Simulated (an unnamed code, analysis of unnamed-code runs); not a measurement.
## H3 (N-V-N) centre in diamond: zero-phonon line against experiment

Aim: the zero-phonon line of the H3 (N-V-N) centre in diamond, to be set beside the measurement. Set-up: r2SCAN, 216-site cell, r2SCAN lattice, 500 eV, k: the zone centre alone. The model is a cell of 216 host atoms with 1 site emptied, N put on another atom's site and N put on another atom's site. The excitation energy is a difference of total energies with one electron moved up within one spin channel. A meta-GGA costs about twice a GGA and mends lattice constants and part of the gap.

What was measured. Zero-phonon line: 2.46 eV, by optical spectroscopy, quoted from literature (“NV- - N+ pair centre in 1b diamond”, 2018, arxiv:1807.08889). The calculation is set beside it at the end.

Method: plane-wave PAW DFT, r2SCAN; relaxation of all atoms of a defect supercell, in the unnamed code.

### Step 1. The structure

The cell holds 215 atoms: 213 C and 2 N. Its edges and angles: a = 10.681 Å, b = 10.681 Å, c = 10.681 Å, α = 90.0°, β = 90.0°, γ = 90.0°. It derives from C (space group Fd-3m). Nearest the centre at fractional (0.500, 0.500, 0.500): N108 at 1.54 Å, N109 at 1.54 Å, C110 at 1.54 Å, C111 at 1.54 Å, C105 at 2.52 Å, C106 at 2.52 Å, C128 at 2.52 Å, C113 at 2.52 Å.

The host's primitive cell comes from a first run (plane-wave PAW DFT, r2SCAN; relaxation of the host's cell and atoms): vectors of 2.517, 2.517 and 2.517 Å. That is 5.64 Å³ an atom, 0.5 % under the diffraction cell's volume. The supercell is built on it.

### Step 2. Relaxation, charge 0

Every later number rests on the structure around the defect, so the atoms are relaxed at the host's lattice first.

relax/input.yaml

```yaml
relax:
  f_tol: 0.02
  max_steps: 80
  random_displacement: { amplitude: 0.02, seed: 766 }
crystal:
  lattice:
    - [10.68081151, 0.0, 0.0]
    - [0.0, 10.68081151, 0.0]
    - [0.0, 0.0, 10.68081151]
  atoms:
    - { symbol: C, position: [0.0, 0.0, 0.166666667] }
    - { symbol: C, position: [0.0, 0.166666667, 0.0] }
    - { symbol: C, position: [0.166666667, 0.0, 0.0] }
    - { symbol: C, position: [0.166666667, 0.166666667, 0.166666667] }
    - { symbol: C, position: [0.083333333, 0.083333333, 0.25] }
    - { symbol: C, position: [0.083333333, 0.25, 0.083333333] }
    - { symbol: C, position: [0.25, 0.083333333, 0.083333333] }
    - { symbol: C, position: [0.25, 0.25, 0.25] }
    - { symbol: C, position: [0.0, 0.0, 0.5] }
    - { symbol: C, position: [0.0, 0.166666667, 0.333333333] }
    - { symbol: C, position: [0.166666667, 0.0, 0.333333333] }
    - { symbol: C, position: [0.166666667, 0.166666667, 0.5] }
    - { symbol: C, position: [0.083333333, 0.083333333, 0.583333333] }
    - { symbol: C, position: [0.083333333, 0.25, 0.416666667] }
    - { symbol: C, position: [0.25, 0.083333333, 0.416666667] }
    - { symbol: C, position: [0.25, 0.25, 0.583333333] }
    - { symbol: C, position: [0.0, 0.0, 0.833333333] }
    - { symbol: C, position: [0.0, 0.166666667, 0.666666667] }
    - { symbol: C, position: [0.166666667, 0.0, 0.666666667] }
    - { symbol: C, position: [0.166666667, 0.166666667, 0.833333333] }
    - { symbol: C, position: [0.083333333, 0.083333333, 0.916666667] }
    - { symbol: C, position: [0.083333333, 0.25, 0.75] }
    - { symbol: C, position: [0.25, 0.083333333, 0.75] }
    - { symbol: C, position: [0.25, 0.25, 0.916666667] }
    - { symbol: C, position: [0.0, 0.333333333, 0.166666667] }
    - { symbol: C, position: [0.0, 0.5, 0.0] }
    - { symbol: C, position: [0.166666667, 0.333333333, 0.0] }
    - { symbol: C, position: [0.166666667, 0.5, 0.166666667] }
    - { symbol: C, position: [0.083333333, 0.416666667, 0.25] }
    - { symbol: C, position: [0.083333333, 0.583333333, 0.083333333] }
[... 77 lines left out ...]
    - { symbol: "N", position: [0.416666667, 0.416666667, 0.583333333] }
    - { symbol: "N", position: [0.416666667, 0.583333333, 0.416666667] }
[... 98 lines left out ...]
    - { symbol: C, position: [0.666666667, 0.666666667, 0.833333333] }
    - { symbol: C, position: [0.666666667, 0.833333333, 0.666666667] }
    - { symbol: C, position: [0.833333333, 0.666666667, 0.666666667] }
    - { symbol: C, position: [0.833333333, 0.833333333, 0.833333333] }
    - { symbol: C, position: [0.75, 0.75, 0.916666667] }
    - { symbol: C, position: [0.75, 0.916666667, 0.75] }
    - { symbol: C, position: [0.916666667, 0.75, 0.75] }
    - { symbol: C, position: [0.916666667, 0.916666667, 0.916666667] }
basis:
  ecutwfc: 500
  xc_grid: 2
hamiltonian:
  xc: r2scan
kpoints:
  mp_grid: { grid: [1, 1, 1] }
magnetization:
  spin_polarized: true
  initial_magnetization: 0
  spin_locking: { lock_magnetization: hard }
scf:
  occupations: { method: fermi_dirac, width: 0.01 }
  max_iter: 120
output:
  forces: true
checkpoint:
  write: "../relax.run"
  compress: false
  write_wavefunctions: true
  write_every: 100000
```

Command:

```console
dft run input.yaml --threads 32 --pin off --max-ram 84787MiB --backend cuda --events-out ev --progress --plain --runs-dir out --max-vram 78GiB
```

Numbers of over 12 decimals in the logs are rounded to 6 here.

The log of the run:

```text
[... repeated set-up lines and file paths are left out, and long positions are rounded to six places ...]
Engine: dft, aarch64-unknown-linux-gnu
Pseudopotentials: kind: paw
Pseudopotential: C, paw, valence charge 4, recommended cutoff 500 eV (meta_gga), C.paw
Pseudopotential: N, paw, valence charge 5, recommended cutoff 500 eV (meta_gga), N.paw
Functional definition: r2SCAN
  parameter k0 = 0.174
  parameter k1 = 0.065
  parameter a1 = 4.9479
  exchange = r2scan_x(k0 = k0, k1 = k1, a1 = a1)
  correlation = r2scan_c
[...]
Crystal: 215 atoms, lattice volume = 1218.464 Å³
Basis set: ecut = 500 eV, 31103 PW (Γ), exchange–correlation on 160×160×160 points (8 copies of the dense FFT grid, shifted against one another)
Bands: 646, of which v1, the nominal top of the filled ones, is band 431 counted from 1 (430 counted from 0)
Symmetry: 1 space group operations
k-points: 1
Non-local potential: C, projectors of the file, l = 0: 2, l = 1: 2, l = 2: 1
Non-local potential: N, projectors of the file, l = 0: 2, l = 1: 2, l = 2: 1
PAW form: soft (Blöchl's): semilocal exchange-correlation on the pseudo side does not see the compensation charge
PAW frozen core: C, regenerated for the run's functional (the file was generated under x = pbe(κ = 0.804, μ = 0.219515), c = pbe(β = 0.066725))
PAW frozen core: N, regenerated for the run's functional (the file was generated under x = pbe(κ = 0.804, μ = 0.219515), c = pbe(β = 0.066725))
PAW one-centre angular grid: C, 302 points (default); XC on 239 of its mesh's 2573 points in the sphere
PAW one-centre angular grid: N, 302 points (default); XC on 160 Gauss nodes
Initial density: superposition of atomic densities (chi_scale 0.1, normalization cell, long waves kept (reshape's long-wave potential 0.35 eV rms))
Initial wavefunctions: pseudopotential atomic-orbital guess
[...]
Functional: x = r2scan, c = r2scan; τ floored in thin density (d = 2e-4 eV/Å³)
SCF iter   1: F=—  HF=-54359.765104 eV  |Δ(HF+E_count)|=         —  Δρ=6.91e-2 (↑6.91e-2 ↓6.91e-2)  dr2=1.68e2  dr2_τ=1.27e1  dr2_m=0.00e0  M=0.000 μB ∫|m|=0.000 μB  Hψ=5858
preconditioner: auto → Resta (q_TF=auto, 2.575 Å⁻¹)  ε∞=4.0  [insulator: Δε(μ)=0.578 eV  Ē_g=18.089 eV  σ=0.010 eV  W_gap=1.00  n_scr=364 (ndim 8)  ℏωp=31.2 eV  f_vac=0.000  D(μ)=0.00/eV (n_scr^D=0)  ε∞_Penn≈4.0]
spin=Collinear: Resta preconditioning applied to the charge; magnetization (m = ρ↑ − ρ↓) channel mixes plain (no charge-response kernel on spin).
SCF iter   2: F=—  HF=-54350.679684 eV  |Δ(HF+E_count)|=    9.09e0  Δρ=5.07e-2 (↑5.07e-2 ↓5.07e-2)  dr2=8.98e1  dr2_τ=4.51e-1  dr2_m=0.00e0  M=0.000 μB ∫|m|=0.000 μB  Hψ=1181
[...]
SCF iter   9: F=-54340.492468 eV  HF=-54340.492468 eV  |Δ(HF+E_count)|=   3.96e-7  Δρ=4.83e-6 (↑4.83e-6 ↓4.83e-6)  dr2=7.86e-7  dr2_τ=1.35e-8  dr2_m=0.00e0  M=0.000 μB ∫|m|=0.000 μB  Hψ=1432
SCF 1 converged in 9 iterations: F = -54340.492468 eV  dr2 = 7.86e-7
  greatest PAW one-centre occupation: 0.799 electrons in one spin orbital (limit 2), on the N atom at site 107 (counted from 0), in its partial waves of l = 0
relax step   1: F+E_penalty+E_count = -54340.49246822 eV  Δ(F+E_penalty+E_count) = +0.000e0 eV  max|allowed force component| = 3.856e0 eV/Å  Δτ_max = 0.0000 Å  (9 SCF iters, dr2 threshold 1.00e-5 eV, accepted)
[... the SCF cycles and remarks between the steps are left out from here to the last step ...]
relax step   2: F+E_penalty+E_count = -54343.08919652 eV  Δ(F+E_penalty+E_count) = -2.597e0 eV  max|allowed force component| = 1.323e0 eV/Å  Δτ_max = 0.1220 Å  (7 SCF iters, dr2 threshold 1.00e-4 eV, accepted)
relax step   3: F+E_penalty+E_count = -54343.62031481 eV  Δ(F+E_penalty+E_count) = -5.311e-1 eV  max|allowed force component| = 8.295e-1 eV/Å  Δτ_max = 0.0676 Å  (6 SCF iters, dr2 threshold 1.00e-4 eV, accepted)
relax step   4: F+E_penalty+E_count = -54343.69933277 eV  Δ(F+E_penalty+E_count) = -7.902e-2 eV  max|allowed force component| = 2.807e-1 eV/Å  Δτ_max = 0.0306 Å  (5 SCF iters, dr2 threshold 8.10e-5 eV, accepted)
relax step   5: F+E_penalty+E_count = -54343.70813903 eV  Δ(F+E_penalty+E_count) = -8.806e-3 eV  max|allowed force component| = 3.032e-2 eV/Å  Δτ_max = 0.0162 Å  (5 SCF iters, dr2 threshold 9.02e-6 eV, accepted)
[...]
SCF iter   1: F=—  HF=-54343.710132 eV  |Δ(HF+E_count)|=         —  Δρ=7.01e-5 (↑7.01e-5 ↓7.01e-5)  dr2=1.27e-4  dr2_τ=6.66e-5  dr2_m=0.00e0  M=0.000 μB ∫|m|=0.000 μB  Hψ=2974
[...]
SCF iter   5: F=-54343.708418 eV  HF=-54343.708418 eV  |Δ(HF+E_count)|=   3.28e-8  Δρ=1.23e-6 (↑1.23e-6 ↓1.23e-6)  dr2=3.99e-8  dr2_τ=9.90e-10  dr2_m=0.00e0  M=0.000 μB ∫|m|=0.000 μB  Hψ=1793
SCF 6 converged in 5 iterations: F = -54343.708418 eV  dr2 = 3.99e-8
relax step   6: F+E_penalty+E_count = -54343.70841800 eV  Δ(F+E_penalty+E_count) = -2.790e-4 eV  max|allowed force component| = 1.067e-2 eV/Å  Δτ_max = 0.0010 Å  (5 SCF iters, accepted)
[...]
NSCF: frozen V_eff on 1 k-points
the band table was solved once a step of the walk had ended and its energy, with any forces and stress, was formed, with the checks that follow a solve (5908 applications of the Hamiltonian). They found nothing against the state; [...]
[...]
iter 1 solved again at ethr=4.60e-12 eV; its pass at ethr=3.10e-3 eV (dr2=3.96e-8 eV) is discarded
SCF iter   1: F=—  HF=-54343.708418 eV  |Δ(HF+E_count)|=         —  Δρ=1.23e-6 (↑1.23e-6 ↓1.23e-6)  dr2=3.99e-8  dr2_τ=9.91e-10  dr2_m=0.00e0  M=0.000 μB ∫|m|=0.000 μB  Hψ=3272
[...]
SCF iter   2: F=-54343.708418 eV  HF=-54343.708418 eV  |Δ(HF+E_count)|=   1.10e-8  Δρ=9.34e-7 (↑9.34e-7 ↓9.34e-7)  dr2=2.25e-8  dr2_τ=3.48e-10  dr2_m=0.00e0  M=0.000 μB ∫|m|=0.000 μB  Hψ=1082
SCF 7 converged in 2 iterations: F = -54343.708418 eV  dr2 = 2.25e-8
[...]
NSCF: frozen V_eff on 1 k-points
the band table was solved once a step of the walk had ended and its energy, with any forces and stress, was formed, with the checks that follow a solve (4050 applications of the Hamiltonian). They found nothing against the state; [...]
SCF converged after 2 iterations
Magnetization: 0.0000 μB (431.0000 up, 431.0000 down)
Absolute magnetization: 0.0000 μB (∫|ρ↑−ρ↓|)
Spin contamination: 0.0000 ħ² per cell (⟨S²⟩ above its minimum at these occupations)
Per-site moments (μB) at R_I (Å): [(0.0, 0.635324), (0.0, 0.635323), (0.0, 0.635299), [... 12 left out ...]
Free energy (F): -54343.708418 eV
Harris-Foulkes:  -54343.708418 eV  (|F-HF|=1.58e-8)
Internal energy: -54343.708418 eV  (E = F + TS)
E sigma→0 (E₀):  -54343.708418 eV
Fermi energy:    14.666064 (↑ 14.666064, ↓ 14.666064) eV
--- Per-component energies (eV) ---
  E_band       = 3237.795274
  E_kinetic    = 19911.262731
  E_local      = -13372.159162  (includes V_loc(G=0)·N_el)
  E_nonlocal   = 5688.920412
  E_hartree    = 2990.587899
  E_xc         = -10332.693393
  E_vxc        = -14283.563362  (∫ρ·V_xc dr)
  E_paw        = -21714.394001  (= ΣΔE_a)
  E_vpaw       = -1442.927066  (= ΣTr[D̂ρ^β])
  E_aug_tail   = 0.000930  (compensation charges beyond the density's cutoff)
  E_vtau       = 755.085112  (kinetic-family band-sum trace: ∫τ·v_τ [+ j·A + Jᵃ·Aᵃ] dr)
  E_ewald      = -37509.897900
  E_core_change = -5.335935  (= ΣΔE_core)
  E_smearing   = -0.000000  (= −TS)
  E_closure    = -0.000000  (closes the sum)
  Σ components = -54343.708418   (vs F -54343.708418, Δ=0.00e0)
--- Forces (eV/Å), atoms counted from 1 ---
  atom   1  C      0.00039049    -0.00019996    -0.00039240
  atom   2  C     -0.00027092    -0.00003291    -0.00099705
  [... 4 atoms left out ...]
  [... 209 more lines of this table ...]
  max |Σ_I F_I| component: 3.22e-3 eV/Å
--- Band table (eV) ---
  k-point 0 ↑: bands = ["-9.5083", "-8.6579", "-8.5989", "-8.3950", "-8.3928", "-8.3681", "-8.3392", "-7.8069", "-7.6700", "-7.3479", [... rest cut ...]
  k-point 0 ↓: bands = ["-9.5083", "-8.6579", "-8.5989", "-8.3950", "-8.3928", "-8.3681", "-8.3392", "-7.8069", "-7.6700", "-7.3479", [... rest cut ...]
--- Relaxed structure (6 steps of the walk, 6 accepted, 0 SCFs on fresh bases) ---
  F+E_penalty+E_count = -54343.70841800 eV   max|allowed force component| = 1.067e-2 eV/Å
  atoms:
    - { symbol: C, position: [-0.000145, 0.000244, 0.166599] }
    - { symbol: C, position: [-0.000143, 0.166661, 0.000184] }
    [... 4 atoms left out ...]
  [... 209 more lines of this table ...]
```

The job ended after 9.6 s (1 × NVIDIA GB200 with 32 threads of Arm Neoverse V2, shared host; peak memory 2.5 GiB; 42 s of CPU time).

Relaxation path:

```
step  energy less that of the first step (eV)  largest force component (eV/Å)
   1                                   0.0000                          3.8558
   2                                  -2.5967                          1.3230
   3                                  -3.1278                          0.8295
   4                                  -3.2069                          0.2807
   5                                  -3.2157                          0.0303
   6                                  -3.2160                          0.0107
```

The atoms that moved most (Å, from the sites as typed, ahead of the random displacement):

```csv
atom,dx,dy,dz,length
N108,-0.080,-0.080,0.080,0.139
N109,-0.079,0.080,-0.080,0.139
C110,0.100,0.005,0.005,0.100
C111,0.100,-0.005,-0.005,0.100
C138,0.001,-0.061,-0.061,0.087
C107,0.001,0.061,0.061,0.087
C106,-0.003,0.047,0.005,0.048
C128,-0.003,-0.005,-0.047,0.047
```

The atoms nearest to the centre after the run:

| atom | distance (Å) |
| --- | --- |
| C111 | 1.595 |
| C110 | 1.596 |
| N108 | 1.680 |
| N109 | 1.681 |
| C138 | 2.431 |
| C107 | 2.432 |
| C185 | 2.509 |
| C200 | 2.509 |
| C176 | 2.509 |
| C177 | 2.510 |
| C113 | 2.517 |
| C105 | 2.517 |
| C128 | 2.517 |
| C106 | 2.518 |
| C114 | 2.520 |
| C130 | 2.521 |

Numbers from this step:

- free energy: -54343.7084 eV
- spin contamination: 0

The relaxation ends 15 meV an atom lower than the displaced start, with a largest force component of 0.011 eV/Å.

(Part 1 of 3 ends here.)

[Logs are printed without paths, hosts, clocks, repeated set-up lines and the standing remarks that a program may print on its own settings, such as how far it seeks lower states.]

[Hosts, paths, dates, database ids (printed as entryN), source tags and the programs' standing remarks are cut or masked in the printed files.]

[For some hosts the program warned that the k-mesh of the response run may be too coarse for force constants and the static dielectric constant; such warnings are not shown here.]
